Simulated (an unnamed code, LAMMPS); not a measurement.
**Liquid 1,4-dioxane at 340 K (182 atoms): a short ab initio trajectory**

Aim: follow liquid 1,4-dioxane at 340 K (182 atoms) for a short time with forces from DFT, then look at structure and electrons in the last frame.

Main program and level: unnamed code; Kohn-Sham DFT, RPBE+D3(BJ), PAW (set soft_2), plane waves.

Report form: the programs' logs are mostly left out.

## 1. The structure

The cell holds 182 atoms: 52 C, 26 O and 104 H. Cell: a = 12.268 Å, b = 12.268 Å, c = 12.268 Å, α = 90.0°, β = 90.0°, γ = 90.0°. 13 1,4-dioxane placed at random, at 1.03 g/cm³; overlaps pushed apart, then 10 ps at 490 K with MMFF94 bonds, angles, torsions, charges and radii (Halgren, J. Comput. Chem. 17, 490 (1996)) in harmonic and 12-6 forms. Snapshot after 20 ps at 340 K and fixed volume.

What the set-up can't give: The network of contacts between molecules at the start is that of the classical potential that made the cell. The density was typed from a rule of thumb and may lie off the real one at this temperature. The Brillouin zone is sampled at Γ only, in a cell whose shortest periodic width is 12 Å.

## 2. The classical run that made the cell

A classical potential makes the cell, at a small fraction of what the same run would cost in DFT.

This step: classical MD, MMFF94 bonds, angles, torsions, charges and radii (Halgren, J. Comput. Chem. 17, 490 (1996)) in harmonic and 12-6 forms (LAMMPS 22 Jul 2025 - Update 4).

in.lmp reads:

```
# liquid 1,4-dioxane
units real
atom_style full
boundary p p p
bond_style harmonic
angle_style harmonic
dihedral_style opls
improper_style harmonic
special_bonds lj 0 0 0.5 coul 0 0 0.75
read_data data.lmp
neigh_modify delay 0 every 1 check yes one 4000
comm_modify cutoff 12.0
timestep 0.5
thermo_style custom step time temp pe press density
thermo_modify norm yes
# push overlapping molecules apart
pair_style soft 2.6
pair_coeff * * 0.0
variable a equal ramp(1,60)
fix ad all adapt 1 pair soft a * * v_a
velocity all create 490 862676 mom yes dist gaussian
fix lim all nve/limit 0.03
fix lan all langevin 490 490 50 862677 zero yes
thermo 1000
run 3000 post no
unfix ad
pair_style lj/cut/coul/long 9.0
pair_modify mix arithmetic tail yes
pair_coeff 1 1 0.0678 3.3680   # C
pair_coeff 2 2 0.0763 3.0430   # O
pair_coeff 3 3 0.0216 2.5400   # H
kspace_style pppm 1.0e-4
thermo 100
minimize 1e-5 1e-3 300 3000
# [... 15 lines left out ...]
compute msd all msd com yes
thermo 5000
fix md all nvt temp 340 340 100
run 20000 post no
print "== T340: mean square displacement over the hold $(c_msd[4]:%.2f) A^2"
unfix md
uncompute msd
write_dump all custom T340.dump id type xs ys zs modify sort id
```

On the command line:

```
> lmp -in in.lmp -log none -nocite
```

The input also reads data.lmp (atoms, bonds and types; not printed here).

## 3. Single point at the start

A single point comes first, to see the forces before anything moves.

input.yaml reads:

```yaml
crystal:
  lattice:
    - [12.26837, 0.0, 0.0]
    - [0.0, 12.26837, 0.0]
    - [0.0, 0.0, 12.26837]
  atoms:
    - { symbol: C, position: [0.8922, 0.28894, 0.58294] }
    - { symbol: C, position: [0.9107, 0.40224, 0.54852] }
    - { symbol: O, position: [0.93618, 0.41137, 0.43521] }
    - { symbol: C, position: [0.98544, 0.31824, 0.38994] }
    - { symbol: C, position: [0.04903, 0.24988, 0.47149] }
    - { symbol: O, position: [0.97699, 0.21079, 0.55409] }
    - { symbol: H, position: [0.81917, 0.2593, 0.54802] }
    - { symbol: H, position: [0.87139, 0.28127, 0.66951] }
    - { symbol: H, position: [0.97807, 0.43898, 0.59675] }
    - { symbol: H, position: [0.84108, 0.45061, 0.56364] }
    - { symbol: H, position: [0.04128, 0.34079, 0.33069] }
    - { symbol: H, position: [0.92181, 0.26408, 0.35317] }
    - { symbol: H, position: [0.09459, 0.18316, 0.43822] }
    - { symbol: H, position: [0.10382, 0.31379, 0.50846] }
    - { symbol: C, position: [0.32039, 0.25068, 0.13616] }
    - { symbol: C, position: [0.20421, 0.25639, 0.10304] }
    - { symbol: O, position: [0.16976, 0.37018, 0.10624] }
    - { symbol: C, position: [0.23851, 0.43091, 0.03571] }
    - { symbol: C, position: [0.36237, 0.41595, 0.06355] }
    - { symbol: O, position: [0.39336, 0.30652, 0.06707] }
    - { symbol: H, position: [0.34639, 0.16824, 0.14167] }
    - { symbol: H, position: [0.33799, 0.27691, 0.22116] }
    - { symbol: H, position: [0.15316, 0.21599, 0.16588] }
    - { symbol: H, position: [0.18947, 0.22831, 0.02044] }
    - { symbol: H, position: [0.20917, 0.51134, 0.03404] }
    - { symbol: H, position: [0.2252, 0.39129, 0.95636] }
    - { symbol: H, position: [0.41192, 0.45056, 0.9949] }
    - { symbol: H, position: [0.37422, 0.45294, 0.1431] }
    - { symbol: C, position: [0.6244, 0.8604, 0.11991] }
    - { symbol: C, position: [0.56162, 0.77318, 0.18461] }
    - { symbol: O, position: [0.5953, 0.76059, 0.29307] }
    - { symbol: C, position: [0.62816, 0.86454, 0.3375] }
    [... 144 atom lines left out ...]
    - { symbol: H, position: [0.34974, 0.56962, 0.66487] }
    - { symbol: H, position: [0.31394, 0.70675, 0.61364] }
    - { symbol: H, position: [0.56298, 0.54987, 0.45424] }
    - { symbol: H, position: [0.44093, 0.59793, 0.39362] }
    - { symbol: H, position: [0.43924, 0.39774, 0.42106] }
    - { symbol: H, position: [0.42705, 0.41305, 0.56099] }
kpoints:
  mp_grid: { grid: [1, 1, 1] }
hamiltonian:
  xc: rpbe
  dispersion: d3bj
scf:
  occupations: { method: gaussian, width: 0.05 }
output:
  forces: true
```

On the command line:

```
> dft run input.yaml --threads 4 --pin off --max-ram 8192MiB --backend cpu --events-out ev --progress --plain --runs-dir out
```

Wall time 19 s (4 threads of Arm Neoverse V1, shared host); peak memory 2.4 GiB.

Read from the output:

| Quantity | Value |
| --- | --- |
| free energy | -29587.1828 eV |
| free energy per atom | -162.5669 eV/atom |
| SCF cycles | 10 |
| r.m.s. force component | 0.9245 eV/Å |
| longest force | 4.056 eV/Å |
| Fermi energy | 1.834 eV |

The r.m.s. force component of 0.92 eV/Å sets the starting point.

Length of the force by element:

```
element  coordination  atoms  mean length of the force (eV/Å)  spread   least  most
      C           all     52                             1.99   0.772  0.0484  4.06
      H           all    104                             1.10   0.694   0.116  3.94
      O           all     26                             1.29   0.649   0.279  2.57
```

## 4. Dynamics at 340 K

A Nosé–Hoover thermostat steers the temperature while disturbing the dynamics little. The time step is 0.5 fs, short enough for the stretching of bonds to hydrogen.

input.yaml: that of step 3 with these lines changed.

```diff
@@ -16 +16,8 @@
   forces: true
+md:
+  timestep: 0.5
+  n_steps: 230
+  ensemble: nvt_nose_hoover
+  temperature: 340
+  initial_velocities: maxwell_boltzmann
+  seed: 5732
```

Wall time 42 min (4 threads); peak memory 2.6 GiB; 2.7 h of CPU time.

The program notes that it switched symmetry off.

The trajectory, sampled:

```
time (fs)  T (K)  potential (meV/atom)  conserved (meV/atom)
      0.0    340                   0.0                  0.00
      7.5    331                   1.2                  0.01
     15.5    327                   1.7                 -0.01
     23.0    355                  -1.9                 -0.01
     30.5    304                   4.7                  0.03
     38.5    361                  -2.7                 -0.03
     46.0    340                   0.1                 -0.02
     53.5    327                   1.8                  0.01
     61.5    344                  -0.5                 -0.03
     69.0    331                   1.3                 -0.01
     76.5    316                   3.2                  0.01
     84.5    349                  -0.9                 -0.03
     92.0    333                   1.2                  0.00
     99.5    345                  -0.3                 -0.01
    107.5    339                   0.5                 -0.02
    115.0    343                   0.1                 -0.02
```

Mean square displacement from the first frame to the last: C 0.20 Å², O 0.25 Å², H 0.36 Å².

Table of mean square displacement by time lag:

```
time lag (fs)   C (Å²)   H (Å²)   O (Å²)
          0.5   1.7e-5   2.1e-4   1.4e-5
          2.5   4.1e-4  0.00497   3.5e-4
          5.0  0.00153   0.0161  0.00135
          7.5  0.00316   0.0270  0.00294
         12.0  0.00675   0.0433  0.00689
         14.5  0.00882   0.0514  0.00950
         17.0   0.0108   0.0551   0.0123
         19.5   0.0125   0.0536   0.0152
         21.5   0.0138   0.0521   0.0176
         24.0   0.0156   0.0549   0.0208
         26.5   0.0176   0.0629   0.0242
         31.0   0.0219   0.0787   0.0309
         33.5   0.0248   0.0877   0.0350
         36.0   0.0282   0.0984   0.0394
         38.5   0.0318    0.107   0.0440
         40.5   0.0348    0.111   0.0479
         43.0   0.0385    0.113   0.0530
         45.5   0.0423    0.116   0.0583
         50.0   0.0492    0.131   0.0683
         52.5   0.0530    0.139   0.0739
         55.0   0.0568    0.147   0.0796
         57.5   0.0607    0.157   0.0853
```

The drift taken off is the plain mean over atoms, not the centre of mass, so with hydrogen in the cell the heavy atoms' values at short lags are too large.

Over the second half of 115 fs the temperature averages 336 K with swings of 12 K r.m.s. The conserved energy stays within 0.090 meV/atom, peak to peak. From first frame to last H has the largest mean square displacement, 0.36 Å² at the end; the farthest move is 1.55 Å. The run spans 0.12 ps, too short for its means to be equilibrium values.

## 5. Structure statistics late in the run

The g(r) is a mean over the second half; what follows it is taken at the last frame.

Bonds before and after, by the cutoffs listed below:

```
pair  bonds before  bonds after  mean before (Å)  mean after (Å)  spread before (Å)  spread after (Å)
 H-C           104          104            1.093           1.100              0.033             0.034
 C-C            26           26            1.517           1.528              0.037             0.038
 C-O            52           52            1.432           1.448              0.029             0.033
```

Density 1.03 g/cm³, 10.15 Å³ an atom.

Mean of 14 frames. g(r), total and by pair (bins of 0.2 Å):

```
r (Å)  total   H-H   H-C   H-O   C-C    C-O   O-O
 1.00   1.88  0.00  5.75  0.00  0.00   0.00  0.00
 1.20   1.92  0.00  5.89  0.00  0.00   0.00  0.00
 1.40   1.18  0.00  0.00  0.00  1.53  12.88  0.00
 1.60   0.51  0.27  0.00  0.00  4.52   0.71  0.00
 1.80   0.63  1.92  0.00  0.02  0.00   0.00  0.00
 2.00   0.98  0.23  0.50  4.53  0.00   0.00  0.00
 2.20   1.35  0.49  2.46  2.25  0.21   0.00  0.00
 2.40   1.17  1.61  0.18  0.56  2.27   3.83  0.00
 2.60   1.03  1.40  0.58  1.27  1.19   0.87  0.26
 2.80   0.85  0.76  0.83  1.48  0.75   0.00  1.44
 3.00   0.79  0.86  0.96  0.82  0.08   0.29  1.70
 3.20   0.84  0.78  1.29  0.62  0.07   0.64  0.10
 3.40   0.93  0.84  0.97  1.62  0.13   0.65  0.36
 3.60   0.89  1.12  0.96  0.64  0.46   0.58  0.58
 3.80   0.99  1.19  1.14  0.54  0.83   0.77  0.54
 4.00   0.97  1.21  0.92  0.76  0.98   0.63  0.90
 4.20   0.95  1.06  0.90  0.84  1.09   0.71  0.99
 4.40   0.91  0.85  0.95  0.94  1.15   0.67  1.07
 4.60   0.95  0.92  0.95  0.91  1.15   0.77  1.46
 4.80   1.01  1.05  0.98  0.96  1.10   0.95  1.42
 5.00   0.99  0.97  0.97  0.97  0.92   1.21  1.17
 5.20   1.00  0.96  1.00  0.99  0.97   1.22  0.84
 5.40   1.04  0.93  0.99  1.14  1.29   1.16  1.06
 5.60   1.00  0.94  0.98  1.06  0.93   1.29  0.96
 5.80   1.04  1.02  1.03  0.94  1.32   1.15  1.01
 6.00   1.11  1.06  1.10  1.08  1.30   1.30  1.08
```

Bonds by pair of elements; cutoffs follow the first minimum of g(r), held within bounds set by covalent radii, and pairs that aren't listed don't count as bonded:

```
pair A-B  cutoff (Å)  bonds  mean length (Å)  spread (Å)  shortest (Å)  B about A  A about B
     H-C        1.34    104              1.1       0.034          1.02          1          2
     C-C        1.85     26             1.53       0.038          1.46          1          1
     C-O        1.73     52             1.45       0.033          1.39          1          2
```

How many atoms have how many bonded neighbours:

```
element  mean    1   2   4
      C     4    0   0  52
      H     1  104   0   0
      O     2    0  26   0
```

Bond angles (no mean is given where the spread exceeds 20°):

```
angle  count  mean (°)  spread (°)
C-C-H    104       109         4.1
H-C-O    104       109         4.2
C-C-O     52       112         2.6
H-C-H     52       109           5
C-O-C     26       112         2.8
```

Rings of the network by King's shortest-path rule, up to 12 atoms, one path for each pair of neighbours; H, halogens, alkali and alkaline-earth atoms are left out, and the last column divides by all other atoms, bonded or not:

```
ring size (atoms)  rings  per network atom
                6     13             0.167
```

First main peaks of g(r), for some of the pairs, lie near 1.8 Å (H-H), 1.1 Å (H-C), 2.1 Å (H-O), 1.5 Å (C-C), 1.4 Å (C-O) and 2.9 Å (O-O). With the cutoffs above, all C atoms have 4, all H atoms have 1 and all O atoms have 2 bonded neighbours. The C-C-H angle averages 109° with a spread of 4°. All rings counted have 6 atoms.

(Part 1 of 2 ends here.)

[Logs are printed without paths, hosts, clocks, repeated set-up lines and the standing remarks that a program may print on its own settings, such as how far it seeks lower states.]

[Hosts, paths, dates, database ids (printed as entryN), source tags and the programs' standing remarks are cut or masked in the printed files.]

[The MMFF94 radii named for the starting cell were scaled by 0.96; in molecules described by MMFF94, hydrogen bound to N, O or S took a small fixed 12-6 site in their place.]
